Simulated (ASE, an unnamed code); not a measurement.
# Localised basis functions on I-4 (COD entry) Al2CdS4, size series (168 atoms)

Wanted: errors and times of a linear-scaling basis for I-4 (COD entry) Al2CdS4, size series (168 atoms). A setting counts as converged where the r.m.s. difference of forces stays under 1 % of the r.m.s. force.

Calculated with the unnamed code; Kohn-Sham DFT, LDA, PAW (set soft_2), plane waves.

## 1. The starting structure

The cell holds 168 atoms: 48 Al, 24 Cd and 96 S. Cell: a = 11.128 Å, b = 11.128 Å, c = 30.960 Å, α = 90.0°, β = 90.0°, γ = 90.0°. It derives from Al2CdS4 (I-4, COD entry), repeated 2×2×3. I-4 (COD entry) Al2CdS4 (cell 5.564, 5.564, 10.32, 90, 90, 90), 2 x 2 x 3 conventional cells; every coordinate displaced by a Gaussian of 0.08 Å.

Before any run, some limits are plain. Sampling is at Γ alone, for a cell whose shortest periodic width is 11 Å.

## 2. Plane-wave single point

The first run fixes the reference, at a cutoff of 420 eV.

File input.yaml:

```yaml
crystal:
  lattice:
    - [11.128, 0.0, 0.0]
    - [0.0, 11.128, 0.0]
    - [0.0, 0.0, 30.96]
  atoms:
    - { symbol: Al, position: [0.00761, 0.25193, 0.08407] }
    - { symbol: Al, position: [0.24717, 0.99757, 0.25081] }
    - { symbol: Al, position: [0.01222, 0.00187, 0.99639] }
    - { symbol: Al, position: [0.24541, 0.24954, 0.16266] }
    - { symbol: Cd, position: [0.2492, 0.25611, 0.99919] }
    - { symbol: Cd, position: [0.99832, 0.99383, 0.16843] }
    - { symbol: S, position: [0.13999, 0.11753, 0.04345] }
    - { symbol: S, position: [0.38062, 0.38684, 0.03949] }
    - { symbol: S, position: [0.12336, 0.387, 0.29028] }
    - { symbol: S, position: [0.36543, 0.12688, 0.28935] }
    - { symbol: S, position: [0.36116, 0.36889, 0.20606] }
    - { symbol: S, position: [0.11665, 0.13245, 0.20344] }
    - { symbol: S, position: [0.37323, 0.1298, 0.12344] }
    - { symbol: S, position: [0.1304, 0.37355, 0.11844] }
    - { symbol: Al, position: [0.99817, 0.25574, 0.41687] }
    - { symbol: Al, position: [0.24261, 0.98746, 0.58671] }
    - { symbol: Al, position: [0.00519, 0.00063, 0.33842] }
    - { symbol: Al, position: [0.25757, 0.266, 0.50005] }
    - { symbol: Cd, position: [0.25418, 0.24919, 0.33721] }
    - { symbol: Cd, position: [0.99843, 0.99635, 0.49988] }
    - { symbol: S, position: [0.13143, 0.11549, 0.37498] }
    - { symbol: S, position: [0.36916, 0.37919, 0.38087] }
    - { symbol: S, position: [0.12607, 0.37157, 0.61953] }
    - { symbol: S, position: [0.37072, 0.12484, 0.62341] }
    - { symbol: S, position: [0.37637, 0.3793, 0.54814] }
    - { symbol: S, position: [0.11905, 0.12501, 0.54644] }
    - { symbol: S, position: [0.36959, 0.12584, 0.45679] }
    - { symbol: S, position: [0.1311, 0.37021, 0.45328] }
    - { symbol: Al, position: [0.99777, 0.24839, 0.75086] }
    - { symbol: Al, position: [0.27072, 0.98138, 0.91886] }
    - { symbol: Al, position: [0.00048, 0.00661, 0.6671] }
    - { symbol: Al, position: [0.26489, 0.24612, 0.82869] }
    [... 130 atom lines left out ...]
    - { symbol: S, position: [0.63236, 0.87375, 0.95837] }
    - { symbol: S, position: [0.87849, 0.60915, 0.96002] }
    - { symbol: S, position: [0.87892, 0.87265, 0.87712] }
    - { symbol: S, position: [0.62538, 0.63412, 0.87795] }
    - { symbol: S, position: [0.86147, 0.63232, 0.79104] }
    - { symbol: S, position: [0.63473, 0.87781, 0.79618] }
kpoints:
  mp_grid: { grid: [1, 1, 1] }
hamiltonian:
  xc: lda
scf:
  occupations: { method: fermi_dirac, width: 0.05 }
output:
  forces: true
  stress: true
  populations: true
  dos:
    method: { smearing: { sigma: 0.08 } }
    de: 0.1
    projected: { site_lists: { Al: [Al], Cd: [Cd], S: [S] } }
  eigenvalues: true
  write_density: true
  write_potential: true
  volumetric_format: npy
```

Launch:

```bash
$ dft run input.yaml --threads 8 --pin off --max-ram 15872MiB --backend cpu --events-out ev --progress --plain --runs-dir out
```

The log of the run:

```text
Engine: dft, x86_64-unknown-linux-gnu
Pseudopotentials: kind: paw
Pseudopotential: Al, paw, valence charge 3, recommended cutoff 420 eV (normal), Al.paw
Pseudopotential: Cd, paw, valence charge 20, recommended cutoff 420 eV (normal), Cd.paw
Pseudopotential: S, paw, valence charge 6, recommended cutoff 420 eV (normal), S.paw
[... 3 lines on functional and potentials left out ...]
Crystal: 168 atoms, lattice volume = 3833.851 Å³
Basis set: ecut = 420 eV, 74939 PW (Γ)
Bands: 768, of which v1, the nominal top of the filled ones, is band 600 counted from 1 (599 counted from 0)
Symmetry: 1 space group operations
Space group: P1 (ITA 1), of the structure as read, at distance tolerance 1.6e-4 Å
k-points: 1
[... 10 lines on functional and potentials left out ...]
Initial density: superposition of atomic densities (neutral atoms: chi_scale 0, normalization atom), corrected by the library's trained network
Initial wavefunctions: pseudopotential atomic-orbital guess
Functional: x = slater, c = lda
SCF iter   1: F=—  HF=-303060.614784 eV  |F-HF|=—  |Δ(HF+E_count)|=         —  Δρ=5.79e-3  dr2=1.30e0  ethr=1.77e-3  ⟨swp⟩=6.0  Hψ=3094  notcnv=0  defer=112
preconditioner: auto → Resta (q_TF=auto, 2.248 Å⁻¹)  ε∞=4.6  [insulator: Δε(μ)=1.844 eV  Ē_g=10.059 eV  σ=0.050 eV  W_gap=1.00  n_scr=714 (ndim 8)  ℏωp=19.0 eV  f_vac=0.004  D(μ)=0.00/eV (n_scr^D=0)  ε∞_Penn≈4.6]
SCF iter   2: F=—  HF=-303060.370643 eV  |F-HF|=—  |Δ(HF+E_count)|=   2.44e-1  Δρ=2.86e-3  dr2=3.94e-1  ethr=1.09e-4  ⟨swp⟩=2.0  Hψ=1004  notcnv=0  defer=112
SCF iter   3: F=—  HF=-303060.270073 eV  |F-HF|=—  |Δ(HF+E_count)|=   1.01e-1  Δρ=8.07e-4  dr2=3.76e-2  ethr=3.29e-5  ⟨swp⟩=2.0  Hψ=897  notcnv=0  defer=112
SCF iter   4: F=—  HF=-303060.262351 eV  |F-HF|=—  |Δ(HF+E_count)|=   7.72e-3  Δρ=1.82e-4  dr2=6.43e-3  ethr=3.13e-6  ⟨swp⟩=3.0  Hψ=1328  notcnv=0  defer=112
SCF iter   5: F=—  HF=-303060.261471 eV  |F-HF|=—  |Δ(HF+E_count)|=   8.79e-4  Δρ=5.55e-5  dr2=6.73e-4  ethr=5.36e-7  ⟨swp⟩=2.0  Hψ=767  notcnv=0  defer=112
SCF iter   6: F=—  HF=-303060.261112 eV  |F-HF|=—  |Δ(HF+E_count)|=   3.59e-4  Δρ=2.68e-5  dr2=7.58e-5  ethr=5.61e-8  ⟨swp⟩=2.0  Hψ=1016  notcnv=0  defer=112
SCF iter   7: F=—  HF=-303060.259680 eV  |F-HF|=—  |Δ(HF+E_count)|=   1.43e-3  Δρ=1.36e-5  dr2=7.94e-6  ethr=6.32e-9  ⟨swp⟩=2.0  Hψ=1365  notcnv=0  defer=159
SCF iter   8: F=—  HF=-303060.259679 eV  |F-HF|=—  |Δ(HF+E_count)|=   1.17e-6  Δρ=5.68e-6  dr2=1.24e-6  ethr=6.62e-10  ⟨swp⟩=2.0  Hψ=1209  notcnv=0  defer=159
SCF iter   9: F=-303060.259678 eV  HF=-303060.259678 eV  |F-HF|=3.14e-9  |Δ(HF+E_count)|=   1.68e-7  Δρ=8.97e-7  dr2=5.27e-8  ethr=8.33e-12  ⟨swp⟩=14.0  Hψ=6564  notcnv=0
SCF 1 converged in 9 iterations: F = -303060.259678 eV  dr2 = 5.27e-8
  greatest PAW one-centre occupation: 1.000 electrons in one spin orbital (limit 2), on the Cd atom at site 116 (counted from 0), in its partial waves of l = 0
SCF converged after 9 iterations
Free energy (F): -303060.259678 eV
Harris-Foulkes:  -303060.259678 eV  (|F-HF|=3.14e-9)
Internal energy: -303060.259678 eV  (E = F + TS)
E sigma→0 (E₀):  -303060.259678 eV
Entropy (-TS):   -0.000000 eV (-0.000 meV/atom)
Fermi energy:    5.611123 eV
--- Per-component energies (eV) ---
  E_band       = -13939.041359
  E_kinetic    = 23492.579224
  E_local      = -130781.985724  (includes V_loc(G=0)·N_el)
  E_nonlocal   = 4295.130575
  E_hartree    = 58929.251578
  E_xc         = -15323.962733
  E_vxc        = -15123.628174  (∫ρ·V_xc dr)
  E_paw        = -170599.184382  (= ΣΔE_a)
  E_vpaw       = -13679.624564  (= ΣTr[D̂ρ^β])
  E_aug_tail   = 0.000236  (compensation charges beyond the density's cutoff)
  E_ewald      = -73107.867460
  E_core_change = 35.779008  (= ΣΔE_core)
  E_smearing   = -0.000000  (= −TS)
  E_closure    = -0.000000  (closes the sum)
  Σ components = -303060.259678   (vs F -303060.259678, Δ=0.00e0)
--- Forces (eV/Å), atoms counted from 1 ---
  atom   1  Al    -0.92795070    -0.60304423    -0.79010426
  atom   2  Al    -0.40839668    -0.06612975    -0.70707523
  atom   3  Al    -1.24974222     1.05193336     1.80697140
  atom   4  Al    -0.36854332     0.17640809     0.00650646
  atom   5  Cd     0.93619417    -0.61037933     0.94792489
  atom   6  Cd    -0.98603608    -0.18230996    -0.87521138
  atom   7  S     -2.08883835    -0.51815045     0.61537979
  atom   8  S      1.16556578    -0.08633588     0.95388618
  atom   9  S     -0.43427893     0.72286870     0.20734843
  atom  10  S      1.52406492    -1.85257920    -0.39590300
  atom  11  S     -0.47204327     0.26002613     0.56815736
  atom  12  S      2.37250530     0.62629143     1.66492840
  atom  13  S     -0.47148127     0.90589680    -0.72665837
  atom  14  S      0.48005981    -0.36664507     0.60807539
[...]
atom 167  S      0.16089139     0.17682345    -0.58367191
  atom 168  S     -0.42406120    -1.35035399    -2.18550970
  max |Σ_I F_I| component: 3.05e-5 eV/Å
--- Stress (GPa, compression-positive) ---
       -3.399249       0.043030      -0.203378
        0.043030      -3.284625       0.568702
       -0.203378       0.568702      -2.079035
  P = ⅓ Tr σ = -2.9210 GPa (-29.210 kbar)
--- Band table (eV) ---
  k-point 0: bands = ["-97.1177", "-97.0118", "-96.9906", "-96.9891", [... 752 levels ...], "10.5197", "10.5318", "10.5397", "10.5497", "10.5615", "10.5804", "10.6041", "10.6186", "10.6316", "10.6530", "10.6560", "10.6796"]
--- Löwdin populations: 168 sites ---
  site symbol       q [e]
     0     Al      2.4824
     1     Al      2.4901
     2     Al      2.4366
[...]
167      S      6.4993
  spilling = 0.009041 (of n_electrons = 1200.000000)
```

Wall time 50 s (8 threads of Intel Xeon Platinum 8488C (Sapphire Rapids), shared host); peak memory 6.3 GiB; 6 min of CPU time.

The column dr2 measures how far the density is from self-consistency, as an energy; F and HF (Harris–Foulkes) agree once it is small.

The run gave:

```
free energy                                      : -303060.2597 eV
free energy per atom                             : -1803.9301 eV/atom
SCF cycles                                       : 9
pressure                                         : -2.921 GPa
r.m.s. force component                           : 1.071 eV/Å
longest force                                    : 4.38 eV/Å
Fermi energy                                     : 5.611 eV
gap (highest filled to lowest empty level) : 1.832 eV
spilling of the projection                       : 0.009041
```

Length of the force by element:

```
element  coordination  atoms  mean length of the force (eV/Å)  spread  least  most
     Al           all     48                             1.46   0.804  0.409  4.38
     Cd           all     24                             1.26   0.414  0.533  2.31
      S           all     96                             1.89   0.799  0.495  4.23
```

Löwdin charges by element (they lack the spilled electrons, 0.065 e an atom on average):

```
element  coordination  atoms  mean charge (e)  spread   least    most
     Al           all     48            0.536  0.0218   0.492   0.575
     Cd           all     24             1.33  0.0151    1.30    1.37
      S           all     96           -0.486  0.0246  -0.574  -0.435
```

States in the cell by windows of 1 eV, zero at the Fermi level; the larger projections on atomic orbitals stand beside the total:

```
from (eV)  to (eV)  total    S p   Cd d  Al p  Al s   S s
      -14      -13   92.4    1.1    3.0  11.4   7.5  66.5
      -13      -12   90.6    0.8    4.2  12.4   1.9  69.6
      -12      -11    2.5    0.0    0.1   0.3   0.0   2.0
      -11      -10    0.0    0.0    0.0   0.0   0.0   0.0
      -10       -9   30.3    2.4   26.3   0.4   0.6   0.4
       -9       -8  209.7   10.1  191.6   2.3   1.4   4.0
       -8       -7    0.0    0.0    0.0   0.0   0.0   0.0
       -7       -6   51.6   29.7    1.5   2.9  13.2   1.5
       -6       -5   62.4   37.0    1.9   4.0   9.3   3.5
       -5       -4   95.1   67.0    2.1  15.3   2.9   3.4
       -4       -3  117.4   92.1    2.2  15.8   1.6   2.6
       -3       -2  146.0  125.9    3.6   9.2   0.9   2.6
       -2       -1  100.0   90.5    2.3   2.9   0.5   1.5
       -1        0    3.6    3.2    0.1   0.1   0.0   0.0
        0        1    2.0    0.3    0.0   0.1   0.6   0.5
        1        2   22.1    3.8    0.1   6.8   4.2   2.7
        2        3   83.6   18.2    0.2  22.1  18.3   7.0
        3        4  102.7   21.5    0.2  34.9  13.6   6.0
```

The curve was stored every 0.100 eV, coarse against its broadening of 0.08 eV, so these counts are rough.

Between -26 and -14 eV lie 7 more states.

The stored curve holds about 1008 of the 1200 electrons; the rest, give or take the few that broadening carries across the Fermi level, lie in deeper levels below its range.

The levels nearest the highest filled one (over half full), pooled over k-points and spins:

```
level less the highest filled one (eV)  occupation
                                -0.252           2
                                -0.225           2
                                -0.149           2
                               -0.0802           2
                               -0.0178           2
                                     0           2
                                  1.83           0
                                  2.28           0
                                  2.42           0
                                  2.48           0
                                  2.49           0
                                  2.64           0
```

Electrostatic potential energy in the ac plane at fractional y = 0.252, with atoms of Al and Cd within 0.2 Å of it. With pseudopotentials it is smooth inside the atoms' cores, unlike the true potential.

Ten even steps from '_' (-15 eV) to '@' (11 eV), each cell a mean:
```
@@@@@@%%##++::....::++%%@@@@@@@@@@@@@@%%##--......--##%%@@@@@@
@@@@@@@@@@@@@@@@@@@@@@@@@@@@@@@@@@@@@@@@@@@@@@@@@@@@@@@@@@@@@@
@@@@@@@@@@@@@@@@@@@@@@@@@@@@@@@@@@@@@@@@@@@@@@@@@@@@@@@@@@@@@@
@@@@@@@@%%##==--==--==##%%@@@@@@@@@@@@%%##==------==##%%@@@@@@
%%@@@@@@%%##==------==##%%%%%%%%%%@@%%%%**----------##%%%%%%%%
--::==##%%%%@@@@%%%%%%%%**--::--::==##%%%%%%%%%%%%%%%%##++----
==--++##%%%%%%%%%%%%%%%%**==------==##%%%%%%%%%%%%%%%%##**==--
@@@@@@%%%%++..____..--##%%%%@@@@@@@@@@%%##==..__..::++##%%@@@@
@@@@@@@@%%**--::::::++##%%@@@@@@@@@@@@%%##==::....::**%%@@@@@@
@@@@@@@@@@@@@@@@@@@@@@@@@@@@@@@@@@@@@@@@@@@@@@@@@@@@@@@@@@@@@@
@@@@@@@@@@@@@@%%%%%%@@@@@@@@@@@@@@@@@@@@@@@@%%%%@@@@@@@@@@@@@@
@@@@@@@@%%**--::--::==##%%@@@@@@@@@@%%%%**------::==##%%@@@@@@
%%%%%%%%%%**==------++##%%%%%%%%%%%%%%%%**==------++##%%%%@@%%
--::==##%%%%@@@@@@@@%%%%##++::::--::==##%%%%%%@@@@%%%%##**----
----++##%%%%%%%%%%%%%%%%%%##========**##%%%%%%%%%%%%%%%%**==--
@@@@@@%%%%==..______--##%%@@@@@@@@@@%%%%**::______::**%%@@@@@@
@@@@@@@@%%**==--::--++%%%%@@@@@@@@@@@@%%##==::::::==##%%@@@@@@
@@@@@@@@@@@@@@@@@@@@@@@@@@@@@@@@@@@@@@@@@@@@@@@@@@@@@@@@@@@@@@
@@@@@@@@@@@@@@@@@@@@@@@@@@@@@@@@@@@@@@@@@@@@%%%%%%@@@@@@@@@@@@
@@@@@@%%##++--------**%%%%@@@@@@@@@@@@%%**--::--::--##%%@@@@@@
%%@@@@%%##++--------**%%%%@@@@@@@@@@@@%%##++======++##%%@@@@@@
------**%%%%@@@@@@@@%%%%##==------==##%%@@@@@@@@@@@@@@%%##----
==--++##%%@@@@@@@@@@%%%%##==------==##%%%%@@@@@@@@@@@@%%##++--
@@@@@@@@%%==..____..==%%%%@@@@@@@@@@@@%%##--......--##%%@@@@@@
```
Columns run along a (11.1 Å; values clipped at the 3rd and 97th percentile), rows up along c (31.0 Å). Atoms in or near the plane, at fractional coordinates: Al at (0.01, 0.08), Al at (0.25, 0.16), Cd at (0.25, 0.00), Al at (0.00, 0.42), Al at (0.26, 0.50), Cd at (0.25, 0.34), Al at (0.00, 0.75), Al at (0.26, 0.83), Cd at (0.26, 0.67), Al at (0.49, 0.08), Al at (0.75, 0.17), Cd at (0.75, 0.00), Al at (0.51, 0.42), Al at (0.74, 0.50) and more.

Valence density in the ac plane at fractional y = 0.252, with atoms of Al and Cd within 0.2 Å of it. It is the smooth field of the valence electrons, not physical close to the nuclei.

Ten steps, logarithmic in the rise over the least value, from '_' (0 e/Å³) to '@' (11 e/Å³), each cell a mean:
```
____....::--**%%%%**--....__________....::++%%@@%%++::..______
______......__________________________..______________________
____........________......____________....__________....______
______....................____________..................______
______..............::......________......................____
............________......................__________..........
..............______......................______......::::::..
______....--**@@@@%%==::..__________....::==##@@@@**--::..____
______....::++##%%##==::..____________..::==##%%%%**--..______
______......__________________________________________________
______....__________......____________......______........____
________................____________....::..............______
____........................______......::........::::....____
....::::....__________..............::....________......::....
..........____..............................______............
______....--##@@@@%%==::..__________....::**%%@@%%++::....____
________..::++####**--....____________..::==##%%##==::..______
______________________________________....____________________
______....__________......____________......________....______
______..............::....____________..................______
____......::........::......________......................____
....::::....________....................____________..........
............__________..................____________..........
______....--##@@@@##--....____________..::++%%@@%%++::..______
```
Columns run along a (11.1 Å), rows up along c (31.0 Å). Atoms in or near the plane, at fractional coordinates: Al at (0.01, 0.08), Al at (0.25, 0.16), Cd at (0.25, 0.00), Al at (0.00, 0.42), Al at (0.26, 0.50), Cd at (0.25, 0.34), Al at (0.00, 0.75), Al at (0.26, 0.83), Cd at (0.26, 0.67), Al at (0.49, 0.08), Al at (0.75, 0.17), Cd at (0.75, 0.00), Al at (0.51, 0.42), Al at (0.74, 0.50) and more.

Mean Löwdin charges: Al +0.54, Cd +1.33, S -0.49 e (they miss 0.90 % of the electrons, so they add up to more than the cell's charge). The largest share in the top eV of filled states is S p (92 % of the projected weight), and in the lowest eV of empty states Al p (34 % of the projected weight).

(Continued in part 2 of 2.)

[Logs are printed without paths, hosts, clocks, repeated set-up lines and the standing remarks that a program may print on its own settings, such as how far it seeks lower states.]

[Hosts, paths, dates, database ids (printed as entryN), source tags and the programs' standing remarks are cut or masked in the printed files.]
